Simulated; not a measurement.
**The self-interstitial O_i (8-fold void) in Na2WO4 (Fd-3m) at charge +1**

How does the lattice of Na2WO4 (Fd-3m) respond to O_i (8-fold void) at charge +1, and which states lie at the filling edge? The model is a cell of 56 host atoms with 1 O put in.

Program: an electronic-structure code. Level of theory: plane-wave PAW DFT, PBEsol and r2SCAN; relaxation and single points of a defect supercell at fixed charge in a uniform background. Results are calculated unless marked as measured.

## 1. Starting point

The cell holds 57 atoms: 16 Na, 8 W and 33 O. Its edges and angles: a = 9.109 Å, b = 9.109 Å, c = 9.109 Å, α = 90.0°, β = 90.0°, γ = 90.0°. It derives from Na2WO4 (space group Fd-3m). Nearest the centre at fractional (0.250, 0.250, 0.250): O57 at 0.00 Å, Na1 at 1.97 Å, Na13 at 1.97 Å, Na5 at 1.97 Å, Na9 at 1.97 Å, O41 at 2.16 Å, O45 at 2.16 Å, O49 at 2.16 Å. The cell carries charge +1.

The host's dielectric constants go in as inputs: 2.87 for the electrons alone, 6.09 with the ions, from a response run on this crystal (DFPT, PBEsol) at that run's own cell.

The cell's shortest repeat is 9.1 Å.

Spin is on, and the cell's moment is fixed at 1 μB.

## 2. Relaxation, PBEsol

Random displacements of about 0.05 Å break the site symmetry at the start, so that the relaxation can reach a distorted minimum if there is one. Forces are taken at one point at (¼, ¼, ¼). The cell holds 1 electron fewer than the neutral one, with a uniform background that keeps it neutral on the whole. The electron count is odd, so at least one spin is unpaired; this run locks the moment at 1 μB.

Contents of qp1_M1.relax/input.yaml:

```yaml
crystal:
  lattice:
    - [9.1091061, 0.0, 0.0]
    - [0.0, 9.1091061, 0.0]
    - [0.0, 0.0, 9.1091061]
  atoms:
    - { symbol: Na, position: [0.125, 0.375, 0.375] }
    - { symbol: Na, position: [0.125, 0.875, 0.875] }
    - { symbol: Na, position: [0.625, 0.375, 0.875] }
    - { symbol: Na, position: [0.625, 0.875, 0.375] }
    - { symbol: Na, position: [0.375, 0.125, 0.375] }
    - { symbol: Na, position: [0.375, 0.625, 0.875] }
    - { symbol: Na, position: [0.875, 0.125, 0.875] }
    - { symbol: Na, position: [0.875, 0.625, 0.375] }
    - { symbol: Na, position: [0.375, 0.375, 0.125] }
    - { symbol: Na, position: [0.375, 0.875, 0.625] }
    - { symbol: Na, position: [0.875, 0.375, 0.625] }
    - { symbol: Na, position: [0.875, 0.875, 0.125] }
    - { symbol: Na, position: [0.125, 0.125, 0.125] }
    - { symbol: Na, position: [0.125, 0.625, 0.625] }
    - { symbol: Na, position: [0.625, 0.125, 0.625] }
    - { symbol: Na, position: [0.625, 0.625, 0.125] }
    - { symbol: W, position: [0.25, 0.25, 0.75] }
    - { symbol: W, position: [0.25, 0.75, 0.25] }
    - { symbol: W, position: [0.75, 0.25, 0.25] }
    - { symbol: W, position: [0.75, 0.75, 0.75] }
    - { symbol: W, position: [0.0, 0.0, 0.5] }
    - { symbol: W, position: [0.0, 0.5, 0.0] }
    - { symbol: W, position: [0.5, 0.0, 0.0] }
    - { symbol: W, position: [0.5, 0.5, 0.5] }
    - { symbol: O, position: [0.36328797, 0.13671203, 0.63671203] }
    - { symbol: O, position: [0.36328797, 0.63671203, 0.13671203] }
    - { symbol: O, position: [0.86328797, 0.13671203, 0.13671203] }
    - { symbol: O, position: [0.86328797, 0.63671203, 0.63671203] }
    - { symbol: O, position: [0.13671203, 0.36328797, 0.63671203] }
    - { symbol: O, position: [0.13671203, 0.86328797, 0.13671203] }
    - { symbol: O, position: [0.63671203, 0.36328797, 0.13671203] }
    - { symbol: O, position: [0.63671203, 0.86328797, 0.63671203] }
    - { symbol: O, position: [0.13671203, 0.13671203, 0.86328797] }
    - { symbol: O, position: [0.13671203, 0.63671203, 0.36328797] }
    - { symbol: O, position: [0.63671203, 0.13671203, 0.36328797] }
    - { symbol: O, position: [0.63671203, 0.63671203, 0.86328797] }
    - { symbol: O, position: [0.36328797, 0.36328797, 0.86328797] }
    - { symbol: O, position: [0.36328797, 0.86328797, 0.36328797] }
    - { symbol: O, position: [0.86328797, 0.36328797, 0.36328797] }
    - { symbol: O, position: [0.86328797, 0.86328797, 0.86328797] }
    - { symbol: O, position: [0.38671203, 0.11328797, 0.11328797] }
    - { symbol: O, position: [0.38671203, 0.61328797, 0.61328797] }
    - { symbol: O, position: [0.88671203, 0.11328797, 0.61328797] }
    - { symbol: O, position: [0.88671203, 0.61328797, 0.11328797] }
    - { symbol: O, position: [0.11328797, 0.38671203, 0.11328797] }
    - { symbol: O, position: [0.11328797, 0.88671203, 0.61328797] }
    - { symbol: O, position: [0.61328797, 0.38671203, 0.61328797] }
    - { symbol: O, position: [0.61328797, 0.88671203, 0.11328797] }
    - { symbol: O, position: [0.11328797, 0.11328797, 0.38671203] }
    - { symbol: O, position: [0.11328797, 0.61328797, 0.88671203] }
    - { symbol: O, position: [0.61328797, 0.11328797, 0.88671203] }
    - { symbol: O, position: [0.61328797, 0.61328797, 0.38671203] }
    - { symbol: O, position: [0.38671203, 0.38671203, 0.38671203] }
    - { symbol: O, position: [0.38671203, 0.88671203, 0.88671203] }
    - { symbol: O, position: [0.88671203, 0.38671203, 0.88671203] }
    - { symbol: O, position: [0.88671203, 0.88671203, 0.38671203] }
  supercell: [1, 1, 1]
  defects: [{ interstitial: { symbol: O, position: [0.25, 0.25, 0.25] } }]
total_charge: 1
basis:
  ecutwfc: 420
  xc_grid: 2
hamiltonian:
  xc: pbesol
kpoints:
  mp_grid: { grid: [1, 1, 1], shift: [0.25, 0.25, 0.25] }
magnetization:
  spin_polarized: true
  initial_magnetization: 1
  spin_locking: { lock_magnetization: hard }
scf:
  occupations: { method: fixed }
  max_iter: 60
output:
  forces: true
  charged_corrections: { epsilon: 2.87, static_epsilon: 6.09 }
relax:
  f_tol: 0.02
  max_steps: 80
  random_displacement: { amplitude: 0.05, seed: 9812 }
checkpoint:
  write: "../qp1_M1.relax.run"
  compress: false
  write_wavefunctions: true
  write_every: 100000
```

Run with:

```
> dft run input.yaml --threads 4 --pin off --max-ram 7536MiB --backend cpu --events-out ev --progress --plain --runs-dir out
```

Numbers of over 12 decimals in the logs are rounded to 6 here.

Output:

```text
[... repeated set-up lines and file paths are left out, and long positions are rounded to six places ...]
Engine: dft, aarch64-unknown-linux-gnu
Pseudopotentials: kind: paw
Pseudopotential: Na, paw, valence charge 9, recommended cutoff 420 eV (normal), Na.paw
Pseudopotential: W, paw, valence charge 14, recommended cutoff 420 eV (normal), W.paw
Pseudopotential: O, paw, valence charge 6, recommended cutoff 420 eV (normal), O.paw
Functional definition: PBEsol
  exchange = pbesol_x
  correlation = pbesol_c
Crystal: 57 atoms, lattice volume = 755.835 Å³
Basis set: ecut = 420 eV, 14771 PW (Γ), exchange–correlation on 128×128×128 points (8 copies of the dense FFT grid, shifted against one another)
Bands: 284, of which v1, the nominal top of the filled ones, is band 227 counted from 1 (226 counted from 0)
Symmetry: 1 space group operations
k-points: 1
Non-local potential: Na, projectors of the file, l = 0: 3, l = 1: 2, l = 2: 1
Non-local potential: W, projectors of the file, l = 0: 3, l = 1: 2, l = 2: 2, l = 3: 1
Non-local potential: O, projectors of the file, l = 0: 2, l = 1: 2, l = 2: 1
PAW form: soft (Blöchl's): semilocal exchange-correlation on the pseudo side does not see the compensation charge
PAW frozen core: Na, regenerated for the run's functional, and the local potential with it (the file was generated under x = pbe(κ = 0.804, μ = 0.219515), c = pbe(β = 0.066725))
PAW frozen core: W, regenerated for the run's functional, and the local potential with it (the file was generated under x = pbe(κ = 0.804, μ = 0.219515), c = pbe(β = 0.066725))
PAW frozen core: O, regenerated for the run's functional, and the local potential with it (the file was generated under x = pbe(κ = 0.804, μ = 0.219515), c = pbe(β = 0.066725))
PAW one-centre angular grid: Na, 110 points (default); XC on 64 Gauss nodes
PAW one-centre angular grid: W, 590 points (default); XC on 64 Gauss nodes
PAW one-centre angular grid: O, 110 points (default); XC on 64 Gauss nodes
Initial density: superposition of atomic densities (chi_scale 0.1, normalization cell, long waves kept (reshape's long-wave potential 0.31 eV rms))
Starting moments: Σ|m| = 1 μB on 57 of 57 sites
Initial wavefunctions: pseudopotential atomic-orbital guess
Functional: x = pbesol(κ = 0.804, μ = 0.123457), c = pbesol(β = 0.046)
SCF iter   1: F=—  HF=-124264.897264 eV  |F-HF|=—  |Δ(HF+E_count)|=         —  Δρ=6.03e-2 (↑5.85e-2 ↓6.03e-2)  dr2=1.84e2  dr2_m=3.86e-1  M=1.000 μB ∫|m|=1.068 μB  β_m=0.30  ethr=3.10e-3  ⟨swp⟩=5.0  Hψ=1552  notcnv=0  defer=110
preconditioner: auto → Resta (q_TF=auto, 2.505 Å⁻¹)  ε∞=3.8  [insulator: Δε(μ)=0.108 eV  Ē_g=13.120 eV  n_scr=202 (ndim 8)  ℏωp=21.8 eV  f_vac=0.000  ε∞_Penn≈3.8]
spin=Collinear: Resta preconditioning applied to the charge; magnetization (m = ρ↑ − ρ↓) channel mixes plain (no charge-response kernel on spin).
SCF iter   2: F=—  HF=-124227.653311 eV  |F-HF|=—  |Δ(HF+E_count)|=    3.72e1  Δρ=3.41e-2 (↑3.39e-2 ↓3.41e-2)  dr2=5.29e1  dr2_m=3.97e-1  M=1.000 μB ∫|m|=1.386 μB  β_m=0.42  ethr=3.10e-3  ⟨swp⟩=2.5  Hψ=975  notcnv=0  defer=108
SCF iter   3: F=—  HF=-124214.149076 eV  |F-HF|=—  |Δ(HF+E_count)|=    1.35e1  Δρ=2.30e-2 (↑2.25e-2 ↓2.30e-2)  dr2=1.49e1  dr2_m=1.98e-1  M=1.000 μB ∫|m|=1.188 μB  β_m=0.44  ethr=3.10e-3  ⟨swp⟩=3.5  Hψ=1391  notcnv=0  defer=110
SCF iter   4: F=—  HF=-124211.279605 eV  |F-HF|=—  |Δ(HF+E_count)|=    2.87e0  Δρ=1.63e-2 (↑1.63e-2 ↓1.15e-2)  dr2=8.48e0  dr2_m=1.46e-1  M=1.000 μB ∫|m|=2.079 μB  β_m=0.45  ethr=3.10e-3  ⟨swp⟩=3.5  Hψ=735  notcnv=0  defer=112
SCF iter   5: F=—  HF=-124211.003647 eV  |F-HF|=—  |Δ(HF+E_count)|=   2.76e-1  Δρ=1.60e-2 (↑1.60e-2 ↓1.59e-2)  dr2=7.67e0  dr2_m=4.85e-1  M=1.000 μB ∫|m|=1.884 μB  β_m=0.38  ethr=1.87e-3  ⟨swp⟩=3.5  Hψ=823  notcnv=0  defer=108
SCF iter   6: F=—  HF=-124210.119079 eV  |F-HF|=—  |Δ(HF+E_count)|=   8.85e-1  Δρ=6.85e-3 (↑6.85e-3 ↓6.52e-3)  dr2=1.05e0  dr2_m=1.45e-1  M=1.000 μB ∫|m|=1.952 μB  β_m=0.55  ethr=1.69e-3  ⟨swp⟩=2.0  Hψ=808  notcnv=0  defer=109
SCF iter   7: F=—  HF=-124210.069071 eV  |F-HF|=—  |Δ(HF+E_count)|=   5.00e-2  Δρ=3.72e-3 (↑3.72e-3 ↓3.36e-3)  dr2=2.53e-1  dr2_m=2.49e-2  M=1.000 μB ∫|m|=2.124 μB  β_m=0.52  ethr=2.31e-4  ⟨swp⟩=3.0  Hψ=880  notcnv=0  defer=110
SCF iter   8: F=—  HF=-124210.059318 eV  |F-HF|=—  |Δ(HF+E_count)|=   9.75e-3  Δρ=3.23e-3 (↑3.23e-3 ↓1.23e-3)  dr2=1.17e-1  dr2_m=1.57e-2  M=1.000 μB ∫|m|=2.154 μB  β_m=0.54  ethr=5.58e-5  ⟨swp⟩=3.0  Hψ=732  notcnv=0  defer=111
SCF iter   9: F=—  HF=-124210.061937 eV  |F-HF|=—  |Δ(HF+E_count)|=   2.62e-3  Δρ=1.48e-3 (↑1.48e-3 ↓1.22e-3)  dr2=3.80e-2  dr2_m=4.71e-3  M=1.000 μB ∫|m|=2.160 μB  β_m=0.52  ethr=2.58e-5  ⟨swp⟩=2.5  Hψ=769  notcnv=0  defer=111
SCF iter  10: F=—  HF=-124210.062702 eV  |F-HF|=—  |Δ(HF+E_count)|=   7.65e-4  Δρ=9.81e-4 (↑6.64e-4 ↓9.81e-4)  dr2=6.15e-3  dr2_m=3.28e-3  M=1.000 μB ∫|m|=2.181 μB  β_m=0.54  ethr=8.38e-6  ⟨swp⟩=3.0  Hψ=729  notcnv=0  defer=111
SCF iter  11: F=—  HF=-124210.067077 eV  |F-HF|=—  |Δ(HF+E_count)|=   4.38e-3  Δρ=7.44e-4 (↑5.96e-4 ↓7.44e-4)  dr2=1.89e-3  dr2_m=2.64e-3  M=1.000 μB ∫|m|=2.210 μB  β_m=0.71  ethr=1.36e-6  ⟨swp⟩=2.0  Hψ=881  notcnv=0  defer=111
SCF iter  12: F=—  HF=-124210.069687 eV  |F-HF|=—  |Δ(HF+E_count)|=   2.61e-3  Δρ=7.63e-4 (↑7.63e-4 ↓5.63e-4)  dr2=3.21e-3  dr2_m=2.49e-3  M=1.000 μB ∫|m|=2.237 μB  β_m=0.51  ethr=4.18e-7  ⟨swp⟩=2.5  Hψ=898  notcnv=0  defer=111
SCF iter  13: F=—  HF=-124210.072792 eV  |F-HF|=—  |Δ(HF+E_count)|=   3.10e-3  Δρ=6.00e-4 (↑4.54e-4 ↓6.00e-4)  dr2=1.69e-3  dr2_m=1.59e-3  M=1.000 μB ∫|m|=2.257 μB  β_m=0.71  ethr=4.18e-7  ⟨swp⟩=2.5  Hψ=922  notcnv=0  defer=111
SCF iter  14: F=—  HF=-124210.076875 eV  |F-HF|=—  |Δ(HF+E_count)|=   4.08e-3  Δρ=5.65e-4 (↑5.33e-4 ↓5.65e-4)  dr2=3.39e-3  dr2_m=1.34e-3  M=1.000 μB ∫|m|=2.298 μB  β_m=0.23  ethr=3.73e-7  ⟨swp⟩=3.0  Hψ=1022  notcnv=0  defer=111
SCF iter  15: F=—  HF=-124210.078340 eV  |F-HF|=—  |Δ(HF+E_count)|=   1.47e-3  Δρ=3.95e-4 (↑3.64e-4 ↓3.95e-4)  dr2=7.68e-4  dr2_m=8.64e-4  M=1.000 μB ∫|m|=2.306 μB  β_m=0.71  ethr=3.73e-7  ⟨swp⟩=2.0  Hψ=825  notcnv=0  defer=111
SCF iter  16: F=—  HF=-124210.079999 eV  |F-HF|=—  |Δ(HF+E_count)|=   1.66e-3  Δρ=4.01e-4 (↑3.95e-4 ↓4.01e-4)  dr2=1.69e-3  dr2_m=8.04e-4  M=1.000 μB ∫|m|=2.324 μB  β_m=0.85  ethr=1.69e-7  ⟨swp⟩=2.5  Hψ=879  notcnv=0  defer=111
SCF iter  17: F=—  HF=-124210.081877 eV  |F-HF|=—  |Δ(HF+E_count)|=   1.88e-3  Δρ=4.53e-4 (↑4.53e-4 ↓2.88e-4)  dr2=3.03e-3  dr2_m=4.81e-4  M=1.000 μB ∫|m|=2.326 μB  β_m=0.82  ethr=1.69e-7  ⟨swp⟩=3.0  Hψ=924  notcnv=0  defer=111
[...]
relax step  23: F+E_penalty+E_count = -124215.34229942 eV  Δ(F+E_penalty+E_count) = -2.177e-1 eV  max|allowed force component| = 7.091e-1 eV/Å  Δτ_max = 0.1917 Å  (7 SCF iters, dr2 threshold 1.00e-4 eV, accepted)
relax step  24: F+E_penalty+E_count = -124215.35876468 eV  Δ(F+E_penalty+E_count) = -1.647e-2 eV  max|allowed force component| = 9.084e-1 eV/Å  Δτ_max = 0.1355 Å  (7 SCF iters, dr2 threshold 1.00e-4 eV, accepted)
relax step  25: F+E_penalty+E_count = -124215.37112964 eV  Δ(F+E_penalty+E_count) = -1.236e-2 eV  max|allowed force component| = 7.795e-1 eV/Å  Δτ_max = 0.2000 Å  (8 SCF iters, dr2 threshold 1.00e-4 eV, accepted)
relax step  26: F+E_penalty+E_count = -124215.40679200 eV  Δ(F+E_penalty+E_count) = -3.566e-2 eV  max|allowed force component| = 1.646e-1 eV/Å  Δτ_max = 0.1209 Å  (7 SCF iters, dr2 threshold 1.00e-4 eV, accepted)
relax step  27: F+E_penalty+E_count = -124215.41649766 eV  Δ(F+E_penalty+E_count) = -9.706e-3 eV  max|allowed force component| = 1.037e-1 eV/Å  Δτ_max = 0.0437 Å  (9 SCF iters, dr2 threshold 1.69e-6 eV, accepted)
relax step  28: F+E_penalty+E_count = -124215.41807913 eV  Δ(F+E_penalty+E_count) = -1.581e-3 eV  max|allowed force component| = 2.024e-2 eV/Å  Δτ_max = 0.0115 Å  (7 SCF iters, dr2 threshold 6.72e-7 eV, accepted)
SCF iter   1: F=—  HF=-124215.416328 eV  |F-HF|=—  |Δ(HF+E_count)|=         —  Δρ=1.01e-4 (↑9.58e-5 ↓1.01e-4)  dr2=1.18e-4  dr2_m=1.59e-5  M=1.000 μB ∫|m|=1.132 μB  β_m=0.30  ethr=3.92e-7  ⟨swp⟩=4.0  Hψ=1127  notcnv=0  defer=111
SCF iter   2: F=—  HF=-124215.416316 eV  |F-HF|=—  |Δ(HF+E_count)|=   1.18e-5  Δρ=6.78e-5 (↑6.78e-5 ↓6.71e-5)  dr2=4.63e-5  dr2_m=7.85e-6  M=1.000 μB ∫|m|=1.132 μB  β_m=0.52  ethr=2.60e-8  ⟨swp⟩=2.0  Hψ=610  notcnv=0  defer=103
SCF iter   3: F=—  HF=-124215.418143 eV  |F-HF|=—  |Δ(HF+E_count)|=   1.83e-3  Δρ=3.13e-5 (↑2.58e-5 ↓3.13e-5)  dr2=1.78e-5  dr2_m=1.01e-6  M=1.000 μB ∫|m|=1.132 μB  β_m=0.49  ethr=1.02e-8  ⟨swp⟩=2.0  Hψ=802  notcnv=0  defer=103
SCF iter   4: F=—  HF=-124215.418140 eV  |F-HF|=—  |Δ(HF+E_count)|=   2.91e-6  Δρ=6.61e-6 (↑4.75e-6 ↓6.61e-6)  dr2=6.61e-7  dr2_m=5.37e-8  M=1.000 μB ∫|m|=1.132 μB  β_m=0.55  ethr=3.92e-9  ⟨swp⟩=2.0  Hψ=822  notcnv=0  defer=103
SCF iter   5: F=—  HF=-124215.418140 eV  |F-HF|=—  |Δ(HF+E_count)|=   1.24e-8  Δρ=3.23e-6 (↑3.23e-6 ↓3.02e-6)  dr2=2.27e-7  dr2_m=4.21e-9  M=1.000 μB ∫|m|=1.132 μB  β_m=0.58  ethr=1.46e-10  ⟨swp⟩=2.0  Hψ=822  notcnv=0  defer=103
SCF iter   6: F=-124215.418140 eV  HF=-124215.418140 eV  |F-HF|=4.21e-9  |Δ(HF+E_count)|=   1.28e-8  Δρ=1.16e-6 (↑1.09e-6 ↓1.16e-6)  dr2=3.29e-8  dr2_m=1.30e-9  M=1.000 μB ∫|m|=1.132 μB  ethr=2.21e-11  ⟨swp⟩=3.0  Hψ=1393  notcnv=0
SCF 29 converged in 6 iterations: F = -124215.418140 eV  dr2 = 3.29e-8
relax step  29: F+E_penalty+E_count = -124215.41813982 eV  Δ(F+E_penalty+E_count) = -6.069e-5 eV  max|allowed force component| = 7.553e-3 eV/Å  Δτ_max = 0.0019 Å  (6 SCF iters, accepted)
NSCF: frozen V_eff on 1 k-points
the band table was solved once a step of the walk had ended and its energy, with any forces and stress, was formed, with the checks that follow a solve (2265 applications of the Hamiltonian). They found nothing against the state; [...]
SCF converged after 6 iterations
Stability checked in part: among states of this total moment the steps that led to this state did not find it unstable. No probe was made; neither looks for a lower state of another moment (fixed_total_moment; see scf.lower_state_search)
Magnetization: 1.0000 μB (227.0000 up, 226.0000 down)
Absolute magnetization: 1.1340 μB (∫|ρ↑−ρ↓|, with the PAW one-centre terms)
Spin contamination: 0.0029 ħ² per cell (⟨S²⟩ above its minimum at these occupations)
Per-site moments (μB) at R_I (Å): [(-0.000275667, 0.919478), (0.00023452, 0.968951), (4.4323160418557455e-5, 0.959582), [... 54 left out ...]
Free energy (F): -124215.418140 eV
Harris-Foulkes:  -124215.418140 eV  (|F-HF|=4.21e-9)
Internal energy: -124215.418140 eV  (E = F + TS)
E sigma→0 (E₀):  -124215.418140 eV
Fermi energy:    4.516984 (↑ 4.515673, ↓ 4.516984) eV
--- Per-component energies (eV) ---
  E_band       = -5795.830197
  E_kinetic    = 11255.961454
  E_local      = -40368.465940  (includes V_loc(G=0)·N_el)
  E_nonlocal   = 3468.636794
  E_hartree    = 14201.203136
  E_xc         = -5114.507141
  E_vxc        = -5751.869534  (∫ρ·V_xc dr)
  E_paw        = -76560.568135  (= ΣΔE_a)
  E_vpaw       = -2802.580428  (= ΣTr[D̂ρ^β])
  E_aug_tail   = 0.080776  (compensation charges beyond the density's cutoff)
  E_ewald      = -31101.573023
  E_core_change = 3.813939  (= ΣΔE_core)
  E_smearing   = -0.000000  (= −TS)
  E_closure    = 0.000000  (closes the sum)
  E_deformation_potential = 14.368660  (in the stress; not in F)
  Σ components = -124215.418140   (vs F -124215.418140, Δ=0.00e0)
--- Forces (eV/Å), atoms counted from 1 ---
  atom   1  Na    -0.00303745    -0.00105544     0.00024350
  atom   2  Na    -0.00014266    -0.00001092    -0.00065681
  [... 2 atoms left out ...]
  atom   5  Na    -0.00045550     0.00025338     0.00093896
  [... 3 atoms left out ...]
  atom   9  Na     0.00089138    -0.00219200     0.00198920
  [... 3 atoms left out ...]
  atom  13  Na     0.00032057    -0.00099919    -0.00061574
  [... 11 atoms left out ...]
  atom  25  O     -0.00137026     0.00032146     0.00103814
  [... 15 atoms left out ...]
  atom  41  O     -0.00133057     0.00176331     0.00047519
  [... 3 atoms left out ...]
  atom  45  O      0.00127004     0.00013883     0.00128686
  [... 3 atoms left out ...]
  atom  49  O      0.00106248     0.00077698    -0.00173266
  [... 3 atoms left out ...]
  atom  53  O     -0.00021554     0.00008841    -0.00126782
  [... 3 atoms left out ...]
  atom  57  O      0.00116403     0.00178014    -0.00041382
  max |Σ_I F_I| component: 1.52e-4 eV/Å
--- Charged-cell corrections in eV (Makov–Payne, q = +1.000 e, ε = 6.090) ---
  F (periodic)     = -124215.418140  (uncorrected; the corrections below are reported, never added to it)
  E_corr1          = +0.368242  (monopole, q²α_M/2εL)
  F Makov-Payne    = -124215.049898  (F + E_corr1; no measured alignment; for a localised charge, not one spread in a band: unchecked)
  no potential alignment in this run, which stands beside a crystal: run the host's input off dft write-host-input, and read the two finished runs by dft place-levels (neither reads a slab, a wire or a sheet, whose cell leaves a vacuum)
--- Band table (eV) ---
  k-point 0 ↑: bands = ["-69.2481", "-68.4292", "-68.3737", "-68.3155", [... 276 left out ...] "14.5656", "14.6415", "14.8137", "14.8976"]
  k-point 0 ↓: bands = ["-69.2538", "-68.4337", "-68.3765", "-68.3164", [... 276 left out ...] "14.5732", "14.6474", "14.8200", "14.9079"]
--- Relaxed structure (29 steps of the walk, 28 accepted, 0 SCFs on fresh bases) ---
  F+E_penalty+E_count = -124215.41813982 eV   max|allowed force component| = 7.553e-3 eV/Å
  atoms:
    - { symbol: Na, position: [0.136622, 0.363720, 0.409595] }
    - { symbol: Na, position: [0.125903, 0.877327, 0.875669] }
    [... 2 atoms left out ...]
    - { symbol: Na, position: [0.381835, 0.117849, 0.379431] }
    [... 3 atoms left out ...]
    - { symbol: Na, position: [0.404650, 0.364395, 0.135664] }
    [... 3 atoms left out ...]
    - { symbol: Na, position: [0.135789, 0.102309, 0.136443] }
    [... 11 atoms left out ...]
    - { symbol: O, position: [0.362693, 0.136208, 0.640992] }
    [... 15 atoms left out ...]
    - { symbol: O, position: [0.391102, 0.109600, 0.119337] }
    [... 3 atoms left out ...]
    - { symbol: O, position: [0.069141, 0.401600, 0.172091] }
    [... 3 atoms left out ...]
    - { symbol: O, position: [0.120106, 0.110047, 0.391581] }
    [... 3 atoms left out ...]
    - { symbol: O, position: [0.390085, 0.380704, 0.390109] }
    [... 3 atoms left out ...]
    - { symbol: O, position: [0.158413, 0.362552, 0.055066] }
```

Run time: 9.7 min. Hardware: 4 threads of Arm Neoverse V2, shared host; peak memory 2.5 GiB.

The steps of the relaxation (22 of 29):

```tsv
step	energy less that of the first step (eV)	largest force component (eV/Å)
1	0.0000	5.2883
2	-1.4593	0.7503
4	-2.1068	1.1186
5	-2.3518	1.2525
6	-2.8970	2.1603
8	-3.4407	5.7754
9	-3.8073	0.9727
10	-3.9846	0.8976
12	-4.4083	1.0312
13	-4.5334	0.5772
14	-4.5559	0.2313
16	-4.5699	0.2558
17	-4.5774	0.1048
18	-4.5865	0.4715
20	-4.6522	1.1732
21	-4.8058	1.1121
22	-5.0410	1.0481
24	-5.2751	0.9084
25	-5.2875	0.7795
26	-5.3231	0.1646
28	-5.3344	0.0202
29	-5.3345	0.0076
```

Relaxation step 8 was tried and not accepted.

The atoms that moved most (Å, from the sites as typed, ahead of the random displacement, the mean shift of all atoms taken out):

```tsv
atom	dx	dy	dz	length
O57	-0.835	1.022	-1.779	2.216
O45	-0.403	0.133	0.532	0.681
Na1	0.105	-0.106	0.311	0.345
Na9	0.269	-0.100	0.093	0.302
Na13	0.097	-0.210	0.101	0.252
O44	-0.067	0.088	-0.124	0.167
O29	-0.001	0.014	0.156	0.157
O31	0.145	0.012	0.001	0.145
```

The largest force component ends at 0.0076 eV/Å, within the tolerance of 0.02 eV/Å. The energy fell by 5.33 eV, counted from the randomly displaced start.

Neighbours of O57 at the end:

```tsv
atom	distance (Å)
O45	1.387
W22	2.081
Na9	2.360
Na13	2.492
O37	2.557
O33	2.638
O50	2.854
O55	2.985
W17	3.021
```

Among the atoms that came to bonding distance: O45–O57 1.39 Å (from 2.16).

(Part 1 of 2 ends here.)

[Logs are printed without paths, hosts, clocks, repeated set-up lines and the standing remarks that a program may print on its own settings, such as how far it seeks lower states.]

[Hosts, paths, dates, database ids (printed as entryN), source tags and the programs' standing remarks are cut or masked in the printed files.]

[A defect's name tells the site on which it was built; relaxed atoms can leave that site.]

[For some hosts the program warned that the k-mesh of the response run may be too coarse for force constants and the static dielectric constant; such warnings are not shown here.]
